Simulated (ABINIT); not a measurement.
## LiBr (P6_3mc): a self-consistent loop beyond G0W0, cycle by cycle

Aim: iterate the self-energy on LiBr (P6_3mc) and follow the gap from cycle to cycle.

Method: LDA and many-body steps on it, plane waves, in ABINIT 10.8.3.

This is a report of a sequence of runs, with most program output left out.

## (1) Starting point

It takes space group P6_3mc (No. 186, hexagonal). The conventional cell has a = 4.140 Å, b = 4.140 Å, c = 6.693 Å, α = 90.00°, β = 90.00°, γ = 120.00°. Li has 4 Br at 2.52 to 2.54 Å nearest. Nearest to Br lie 4 Li at 2.52 to 2.54 Å. Farther neighbours and most contacts between anions are not listed.

The cell and positions are those that the Materials Project relaxed with its own functionals (PBE, PBE+U or r2SCAN), kept fixed. This is not the form that LiBr usually takes at ambient conditions.

## (2) Empty states on the mesh, 3×3×2 mesh, 81 bands

This step: ABINIT 10.8.3; DFT, LDA, plane waves, norm-conserving pseudopotentials.

The sums over transitions need many empty states on a uniform mesh; this step solves for them.

Input file run.abi:

```
acell 3*1.0 Angstrom
rprim 
  4.139870978409 -0.000000000002 0.000000000000
  -2.069935489203 3.585233435693 0.000000000000
  0.000000000000 0.000000000000 6.693291490000
ntypat 2
znucl 3 35
natom 4
typat 1 1 2 2
xred 
  0.666666666667 0.333333333333 0.876875240000
  0.333333333333 0.666666666667 0.376875240000
  0.666666666667 0.333333333333 0.498122760000
  0.333333333333 0.666666666667 0.998122760000
pp_dirpath "pseudos"
pseudos "Li.upf, Br.upf"
ecut 33
ngkpt 3 3 2
nshiftk 1
shiftk 0 0 0
kptopt 1
chksymbreak 0
iscf -2
irdden 1
istwfk *1
nband 81
nbdbuf 6
tolwfr 1e-09
nstep 60
prtvol 0
indata_prefix "in"
outdata_prefix "out"
tmpdata_prefix "tmp"
```

On the command line:

```
> OMP_NUM_THREADS=1 mpirun -n 4 abinit run.abi > log
```

The job ended after 56 s (4 MPI ranks of Intel Xeon Platinum 8259CL at 2.50GHz (Skylake/Cascade Lake), shared host; peak memory 0.37 GiB).

This step gave:

- gap: 4.634 eV
- k of the valence top: 0, 0, 0
- k of the conduction bottom: 0, 0, 0
- least direct gap: 4.634 eV
- k points computed: 6
- lowest point of the top converged band, above the valence top: 41.47 eV

On this mesh the gap is 4.634 eV.

The density comes from a self-consistent run that is not shown.

## (3) Screening, 3×3×2 mesh, 75 bands, screening to 106.1 eV

The RPA dielectric matrix is built and inverted for each q.

This step: RPA screening on LDA, plane waves, norm-conserving pseudopotentials.

Changes to run.abi since step 2:

```diff
@@ -22,10 +22,11 @@
 chksymbreak 0
-iscf -2
-irdden 1
 istwfk *1
-nband 81
-nbdbuf 6
-tolwfr 1e-09
-nstep 60
-prtvol 0
+occopt 1
+irdwfk 1
+optdriver 3
+nband 75
+ecuteps 3.9
+inclvkb 2
+awtr 1
+symchi 1
 indata_prefix "in"
```

Elapsed: 26 s, on 4 MPI ranks; peak memory 0.78 GiB; 1.7 min of CPU time.

This step gave:

```yaml
eps_infinity_with_local_fields_on_this_mesh_along_the_program_s_q_direction: 2.813
the_same_without_local_fields: 3.365
plasma_frequency: 16.66 eV
plane_waves_in_the_screening_matrix: 251
```

Local fields lower ε∞ by 16 %. On a Γ-centred mesh this coarse the value itself is usually too large, while a short band sum pulls it down.

## (4) G0W0

The self-energy is evaluated for the states that the input lists, and the levels follow from it, in one-shot runs by the linearised quasiparticle equation.

This step: G0W0 on LDA, plane waves, norm-conserving pseudopotentials.

Changes to run.abi since step 3:

```diff
@@ -25,8 +25,15 @@
 irdwfk 1
-optdriver 3
+optdriver 4
 nband 75
+gwcalctyp 0
+ecutsigx 33
+symsigma 1
+nkptgw 1
+kptgw 
+  0.0000000000 0.0000000000 0.0000000000
+bdgw 
+  8 12
 ecuteps 3.9
-inclvkb 2
-awtr 1
-symchi 1
+irdscr 1
+ppmodel 1
 indata_prefix "in"
```

The job ended after 8 s (4 MPI ranks; peak memory 0.65 GiB; 31 s of CPU time).

Numbers from this step:

```
G0W0 gap on the points computed              : 7.046 eV
starting gap on the mesh                     : 4.634 eV
k of the valence top                         : 0, 0, 0
k of the conduction bottom                   : 0, 0, 0
Z at the valence top                         : 0.815
Z at the conduction bottom                   : 0.853
least direct G0W0 gap on the computed points : 7.046 eV
```

The gap on the mesh goes from 4.63 eV to 7.05 eV, a correction of +2.41 eV.

## (5) evGW0, cycle 1

This step: evGW0 on LDA, plane waves, norm-conserving pseudopotentials.

Changes to run.abi since step 4:

```diff
@@ -27,10 +27,20 @@
 nband 75
-gwcalctyp 0
+gwcalctyp 10
 ecutsigx 33
 symsigma 1
-nkptgw 1
+nkptgw 6
 kptgw 
   0.0000000000 0.0000000000 0.0000000000
+  0.3333333333 0.0000000000 0.0000000000
+  0.3333333333 0.3333333333 0.0000000000
+  0.0000000000 0.0000000000 0.5000000000
+  0.3333333333 0.0000000000 0.5000000000
+  0.3333333333 0.3333333333 0.5000000000
 bdgw 
-  8 12
+  1 18
+  1 18
+  1 18
+  1 18
+  1 18
+  1 18
 ecuteps 3.9
```

Wall time 1.9 min (4 MPI ranks); peak memory 1.5 GiB; 7.6 min of CPU time.

This step gave:

| Property | Result |
| --- | --- |
| quasiparticle gap on the mesh | 7.528 eV |
| gap of the density functional on the mesh | 4.634 eV |
| k of the valence top | 0, 0, 0 |
| k of the conduction bottom | 0, 0, 0 |
| Z at the valence top | 0.815 |
| Z at the conduction bottom | 0.853 |
| least direct quasiparticle gap on the computed points | 7.528 eV |

Against G0W0 in ABINIT (3×3×2 mesh, 75 bands, screening to 106.1 eV, Godby-Needs plasmon pole), the gap moves by +0.482 eV. This first cycle still uses the starting levels; it takes the full correction, at all points of the mesh, and its linearised value is 7.046 eV.

## (6) evGW0, cycle 2

The corrected levels of the last cycle go back in.

Changes to run.abi since step 5:

```diff
@@ -48,2 +48,3 @@
 ppmodel 1
+irdqps 1
 indata_prefix "in"
```

Run time: 1.9 min. Hardware: 4 MPI ranks; peak memory 1.5 GiB; 7.5 min of CPU time.

This step gave:

```yaml
quasiparticle_gap_on_the_mesh: 7.391 eV
gap_of_the_density_functional_on_the_mesh: 4.634 eV
k_of_the_valence_top: 0, 0, 0
k_of_the_conduction_bottom: 0, 0, 0
least_direct_quasiparticle_gap_on_the_computed_points: 7.391 eV
```

Against the cycle before, the gap moves by −0.137 eV.

## (7) evGW0, cycle 3

run.abi is that of step 6.

Elapsed: 1.8 min, on 4 MPI ranks; peak memory 1.5 GiB; 7.1 min of CPU time.

Numbers from this step:

```yaml
quasiparticle_gap_on_the_mesh: 7.399 eV
gap_of_the_density_functional_on_the_mesh: 4.634 eV
k_of_the_valence_top: 0, 0, 0
k_of_the_conduction_bottom: 0, 0, 0
least_direct_quasiparticle_gap_on_the_computed_points: 7.399 eV
```

Against the cycle before, the gap moves by +0.008 eV.

## (8) Screening, 3×3×2 mesh, 75 bands, screening to 106.1 eV

This step: RPA screening on LDA, plane waves, norm-conserving pseudopotentials.

Input file run.abi:

```
acell 3*1.0 Angstrom
rprim 
  4.139870978409 -0.000000000002 0.000000000000
  -2.069935489203 3.585233435693 0.000000000000
  0.000000000000 0.000000000000 6.693291490000
ntypat 2
znucl 3 35
natom 4
typat 1 1 2 2
xred 
  0.666666666667 0.333333333333 0.876875240000
  0.333333333333 0.666666666667 0.376875240000
  0.666666666667 0.333333333333 0.498122760000
  0.333333333333 0.666666666667 0.998122760000
pp_dirpath "pseudos"
pseudos "Li.upf, Br.upf"
ecut 33
ngkpt 3 3 2
nshiftk 1
shiftk 0 0 0
kptopt 1
chksymbreak 0
istwfk *1
occopt 1
irdwfk 1
optdriver 3
nband 75
ecuteps 3.9
inclvkb 2
awtr 1
symchi 1
gwcalctyp 10
mbpt_sciss 2.926 eV
nqptdm 1
qptdm 
  0 0 0
indata_prefix "in"
outdata_prefix "out"
tmpdata_prefix "tmp"
```

The job ended after 11 s (4 MPI ranks; peak memory 0.78 GiB).

Numbers from this step:

| Item | Value |
| --- | --- |
| ε∞ with local fields, on this mesh, along the program's q direction | 2.385 |
| the same without local fields | 2.752 |
| plasma frequency | 16.66 eV |
| plane waves in the screening matrix | 251 |

This screening uses the functional's bands under a rigid shift, the mean opening of the cycle before.

## (9) Screening, 3×3×2 mesh, 75 bands, screening to 106.1 eV

This step: RPA screening on LDA from quasiparticle energies, plane waves, norm-conserving pseudopotentials.

Changes to run.abi since step 8:

```diff
@@ -31,7 +31,11 @@
 symchi 1
+irdqps 1
 gwcalctyp 10
-mbpt_sciss 2.926 eV
-nqptdm 1
+nqptdm 5
 qptdm 
-  0 0 0
+  0.3333333333 0.0000000000 0.0000000000
+  0.3333333333 0.3333333333 0.0000000000
+  0.0000000000 0.0000000000 0.5000000000
+  0.3333333333 0.0000000000 0.5000000000
+  0.3333333333 0.3333333333 0.5000000000
 indata_prefix "in"
```

Input file mrgscr.stdin:

```
2
merged
q0_SCR
out_SCR
1
```

On the command line:

```
> OMP_NUM_THREADS=1 mpirun -n 4 abinit run.abi > log; mrgscr < mrgscr.stdin
```

The job ended after 18 s (4 MPI ranks; peak memory 0.71 GiB; 71 s of CPU time).

Numbers from this step:

```yaml
plasma_frequency: 16.66 eV
plane_waves_in_the_screening_matrix: 251
```

This screening reads the quasiparticle levels of the cycle before.

## (10) evGW, cycle 1

This step: evGW on LDA, plane waves, norm-conserving pseudopotentials.

Changes to run.abi since step 9:

```diff
@@ -25,12 +25,10 @@
 irdwfk 1
-optdriver 3
+optdriver 4
 nband 75
-ecuteps 3.9
-inclvkb 2
-awtr 1
-symchi 1
-irdqps 1
 gwcalctyp 10
-nqptdm 5
-qptdm 
+ecutsigx 33
+symsigma 1
+nkptgw 6
+kptgw 
+  0.0000000000 0.0000000000 0.0000000000
   0.3333333333 0.0000000000 0.0000000000
@@ -40,2 +38,13 @@
   0.3333333333 0.3333333333 0.5000000000
+bdgw 
+  1 18
+  1 18
+  1 18
+  1 18
+  1 18
+  1 18
+ecuteps 3.9
+irdscr 1
+ppmodel 1
+irdqps 1
 indata_prefix "in"
```

On the command line:

```
> OMP_NUM_THREADS=1 mpirun -n 4 abinit run.abi > log
```

Run time: 1.8 min. Hardware: 4 MPI ranks; peak memory 1.5 GiB.

Numbers from this step:

| Quantity | Value |
| --- | --- |
| quasiparticle gap on the mesh | 7.901 eV |
| gap of the density functional on the mesh | 4.634 eV |
| k of the valence top | 0, 0, 0 |
| k of the conduction bottom | 0, 0, 0 |
| least direct quasiparticle gap on the computed points | 7.901 eV |

Against G0W0 in ABINIT (3×3×2 mesh, 75 bands, screening to 106.1 eV, Godby-Needs plasmon pole), the gap moves by +0.855 eV.

## (11) Screening, 3×3×2 mesh, 75 bands, screening to 106.1 eV

This step: RPA screening on LDA, plane waves, norm-conserving pseudopotentials.

Input file run.abi:

```
acell 3*1.0 Angstrom
rprim 
  4.139870978409 -0.000000000002 0.000000000000
  -2.069935489203 3.585233435693 0.000000000000
  0.000000000000 0.000000000000 6.693291490000
ntypat 2
znucl 3 35
natom 4
typat 1 1 2 2
xred 
  0.666666666667 0.333333333333 0.876875240000
  0.333333333333 0.666666666667 0.376875240000
  0.666666666667 0.333333333333 0.498122760000
  0.333333333333 0.666666666667 0.998122760000
pp_dirpath "pseudos"
pseudos "Li.upf, Br.upf"
ecut 33
ngkpt 3 3 2
nshiftk 1
shiftk 0 0 0
kptopt 1
chksymbreak 0
istwfk *1
occopt 1
irdwfk 1
optdriver 3
nband 75
ecuteps 3.9
inclvkb 2
awtr 1
symchi 1
gwcalctyp 10
mbpt_sciss 3.454 eV
nqptdm 1
qptdm 
  0 0 0
indata_prefix "in"
outdata_prefix "out"
tmpdata_prefix "tmp"
```

Elapsed: 10 s, on 4 MPI ranks; peak memory 0.8 GiB.

This step gave:

- ε∞ with local fields, on this mesh, along the program's q direction: 2.331
- the same without local fields: 2.675
- plasma frequency: 16.66 eV
- plane waves in the screening matrix: 251

This screening uses the functional's bands under a rigid shift, the mean opening of the cycle before.

## (12) Screening, 3×3×2 mesh, 75 bands, screening to 106.1 eV

This step: RPA screening on LDA from quasiparticle energies, plane waves, norm-conserving pseudopotentials.

Changes to run.abi since step 11:

```diff
@@ -31,7 +31,11 @@
 symchi 1
+irdqps 1
 gwcalctyp 10
-mbpt_sciss 3.454 eV
-nqptdm 1
+nqptdm 5
 qptdm 
-  0 0 0
+  0.3333333333 0.0000000000 0.0000000000
+  0.3333333333 0.3333333333 0.0000000000
+  0.0000000000 0.0000000000 0.5000000000
+  0.3333333333 0.0000000000 0.5000000000
+  0.3333333333 0.3333333333 0.5000000000
 indata_prefix "in"
```

mrgscr.stdin is that of step 9.

On the command line:

```
> OMP_NUM_THREADS=1 mpirun -n 4 abinit run.abi > log; mrgscr < mrgscr.stdin
```

Wall time 17 s (4 MPI ranks); peak memory 0.71 GiB.

This step gave:

- plasma frequency: 16.66 eV
- plane waves in the screening matrix: 251

This screening reads the quasiparticle levels of the cycle before.

## (13) evGW, cycle 2

This step: evGW on LDA, plane waves, norm-conserving pseudopotentials.

Changes to run.abi since step 12:

```diff
@@ -25,12 +25,10 @@
 irdwfk 1
-optdriver 3
+optdriver 4
 nband 75
-ecuteps 3.9
-inclvkb 2
-awtr 1
-symchi 1
-irdqps 1
 gwcalctyp 10
-nqptdm 5
-qptdm 
+ecutsigx 33
+symsigma 1
+nkptgw 6
+kptgw 
+  0.0000000000 0.0000000000 0.0000000000
   0.3333333333 0.0000000000 0.0000000000
@@ -40,2 +38,13 @@
   0.3333333333 0.3333333333 0.5000000000
+bdgw 
+  1 18
+  1 18
+  1 18
+  1 18
+  1 18
+  1 18
+ecuteps 3.9
+irdscr 1
+ppmodel 1
+irdqps 1
 indata_prefix "in"
```

On the command line:

```
> OMP_NUM_THREADS=1 mpirun -n 4 abinit run.abi > log
```

The job ended after 2 min (4 MPI ranks; peak memory 1.5 GiB; 8 min of CPU time).

This step gave:

| Quantity | Value |
| --- | --- |
| quasiparticle gap on the mesh | 7.973 eV |
| gap of the density functional on the mesh | 4.634 eV |
| k of the valence top | 0, 0, 0 |
| k of the conduction bottom | 0, 0, 0 |
| least direct quasiparticle gap on the computed points | 7.973 eV |

Against the cycle before, the gap moves by +0.072 eV.

## (14) Screening, 3×3×2 mesh, 75 bands, screening to 106.1 eV

This step: RPA screening on LDA, plane waves, norm-conserving pseudopotentials.

Input file run.abi:

```
acell 3*1.0 Angstrom
rprim 
  4.139870978409 -0.000000000002 0.000000000000
  -2.069935489203 3.585233435693 0.000000000000
  0.000000000000 0.000000000000 6.693291490000
ntypat 2
znucl 3 35
natom 4
typat 1 1 2 2
xred 
  0.666666666667 0.333333333333 0.876875240000
  0.333333333333 0.666666666667 0.376875240000
  0.666666666667 0.333333333333 0.498122760000
  0.333333333333 0.666666666667 0.998122760000
pp_dirpath "pseudos"
pseudos "Li.upf, Br.upf"
ecut 33
ngkpt 3 3 2
nshiftk 1
shiftk 0 0 0
kptopt 1
chksymbreak 0
istwfk *1
occopt 1
irdwfk 1
optdriver 3
nband 75
ecuteps 3.9
inclvkb 2
awtr 1
symchi 1
gwcalctyp 10
mbpt_sciss 3.528 eV
nqptdm 1
qptdm 
  0 0 0
indata_prefix "in"
outdata_prefix "out"
tmpdata_prefix "tmp"
```

Elapsed: 8.9 s, on 4 MPI ranks; peak memory 0.67 GiB; 35 s of CPU time.

Numbers from this step:

```
ε∞ with local fields, on this mesh, along the program's q direction : 2.323
the same without local fields                                       : 2.665
plasma frequency                                                    : 16.66 eV
plane waves in the screening matrix                                 : 251
```

This screening uses the functional's bands under a rigid shift, the mean opening of the cycle before.

## (15) Screening, 3×3×2 mesh, 75 bands, screening to 106.1 eV

This step: RPA screening on LDA from quasiparticle energies, plane waves, norm-conserving pseudopotentials.

Changes to run.abi since step 14:

```diff
@@ -31,7 +31,11 @@
 symchi 1
+irdqps 1
 gwcalctyp 10
-mbpt_sciss 3.528 eV
-nqptdm 1
+nqptdm 5
 qptdm 
-  0 0 0
+  0.3333333333 0.0000000000 0.0000000000
+  0.3333333333 0.3333333333 0.0000000000
+  0.0000000000 0.0000000000 0.5000000000
+  0.3333333333 0.0000000000 0.5000000000
+  0.3333333333 0.3333333333 0.5000000000
 indata_prefix "in"
```

mrgscr.stdin is that of step 12.

On the command line:

```
> OMP_NUM_THREADS=1 mpirun -n 4 abinit run.abi > log; mrgscr < mrgscr.stdin
```

It took 17 s on 4 MPI ranks; peak memory 0.71 GiB; 69 s of CPU time.

This step gave:

| Quantity | Value |
| --- | --- |
| plasma frequency | 16.66 eV |
| plane waves in the screening matrix | 251 |

This screening reads the quasiparticle levels of the cycle before.

## (16) evGW, cycle 3

This step: evGW on LDA, plane waves, norm-conserving pseudopotentials.

Changes to run.abi since step 15:

```diff
@@ -25,12 +25,10 @@
 irdwfk 1
-optdriver 3
+optdriver 4
 nband 75
-ecuteps 3.9
-inclvkb 2
-awtr 1
-symchi 1
-irdqps 1
 gwcalctyp 10
-nqptdm 5
-qptdm 
+ecutsigx 33
+symsigma 1
+nkptgw 6
+kptgw 
+  0.0000000000 0.0000000000 0.0000000000
   0.3333333333 0.0000000000 0.0000000000
@@ -40,2 +38,13 @@
   0.3333333333 0.3333333333 0.5000000000
+bdgw 
+  1 18
+  1 18
+  1 18
+  1 18
+  1 18
+  1 18
+ecuteps 3.9
+irdscr 1
+ppmodel 1
+irdqps 1
 indata_prefix "in"
```

On the command line:

```
> OMP_NUM_THREADS=1 mpirun -n 4 abinit run.abi > log
```

It took 99 s on 4 MPI ranks; peak memory 1.5 GiB.

Numbers from this step:

| Item | Value |
| --- | --- |
| quasiparticle gap on the mesh | 7.979 eV |
| gap of the density functional on the mesh | 4.634 eV |
| k of the valence top | 0, 0, 0 |
| k of the conduction bottom | 0, 0, 0 |
| least direct quasiparticle gap on the computed points | 7.979 eV |

Against the cycle before, the gap moves by +0.006 eV.

## (17) The runs together

Times are wall times on 4 MPI ranks of Intel Xeon Platinum 8259CL at 2.50GHz (Skylake/Cascade Lake), shared host, good to a factor of about two. A run's time includes the screening step that it read.

```
           run   mesh  bands  screening cutoff (eV)  DFT gap (eV)  gap on the mesh (eV)  direct (eV)  ε∞ used     time
          G0W0  3×3×2     75                  106.1         4.634                 7.046        7.046     2.81     34 s
evGW0, cycle 1  3×3×2     75                  106.1         4.634                 7.528        7.528     2.81  2.3 min
evGW0, cycle 2  3×3×2     75                  106.1         4.634                 7.391        7.391     2.81  2.3 min
evGW0, cycle 3  3×3×2     75                  106.1         4.634                 7.399        7.399     2.81  2.2 min
 evGW, cycle 1  3×3×2     75                  106.1         4.634                 7.901        7.901     2.38  2.3 min
 evGW, cycle 2  3×3×2     75                  106.1         4.634                 7.973        7.973     2.33  2.5 min
 evGW, cycle 3  3×3×2     75                  106.1         4.634                 7.979        7.979     2.32  2.1 min
```

## (18) Summary of results

```yaml
g0w0: 7.046 eV
evgw0_cycle_1: 7.528 eV
evgw0_cycle_2: 7.391 eV
evgw0_cycle_3: 7.399 eV
evgw_cycle_1: 7.901 eV
evgw_cycle_2: 7.973 eV
evgw_cycle_3: 7.979 eV
known_limits: not at the basis limit; no spin-orbit coupling; coarse k mesh
```

What this shows: Only the bands that the input lists are updated; the others, empty or deep, keep the functional's energies or take a rigid shift. The evGW loop starts from the last levels of evGW0, so its cycles and time come on top of those. evGW0 ends at 7.40 eV, +0.35 eV from G0W0, after 3 cycles that took 5.6 min beside the first screening; the last moved the gap by 0.008 eV. evGW ends at 7.98 eV, +0.93 eV from G0W0, after 3 cycles that took 6.8 min beside the first screening; the last moved the gap by 0.006 eV. The first cycle of evGW0 takes the full correction, without the factor Z, so it overshoots the one-shot value. Bands and cutoff are finite, so the gap is not at the basis limit. The miss can reach some tenths of an eV and take either sign; the mesh is an error of its own. The 3×3×2 mesh is coarse for this cell, which bears on the long-range parts of exchange and screening. In the updated screening the q = 0 part is built from Kohn-Sham bands under a rigid shift, the other q from the quasiparticle levels. The many-body steps are scalar-relativistic: spin-orbit coupling is not in them.

[Paths, hosts, dates, memory and timing lines, banners, echoed tables and standing remarks are left out of the program output.]

[Logs are printed without paths, hosts, clocks, repeated set-up lines and the standing remarks that a program may print on its own settings, such as how far it seeks lower states.]

[Runs of the session that timed out or met a known fault of the program may be left out.]

[Hosts, paths, dates, database ids (printed as entryN), source tags and the programs' standing remarks are cut or masked in the printed files.]

[G0W0 gaps are taken among the corrected bands and points alone; a level outside them can change the order at an edge.]

[Where the unnamed code stands beside ABINIT at settings called matched, ABINIT's density can come from a denser mesh and the files from another edition; pairs whose starting gaps differed by over 0.03 eV were left out, so agreement reads better than it is.]
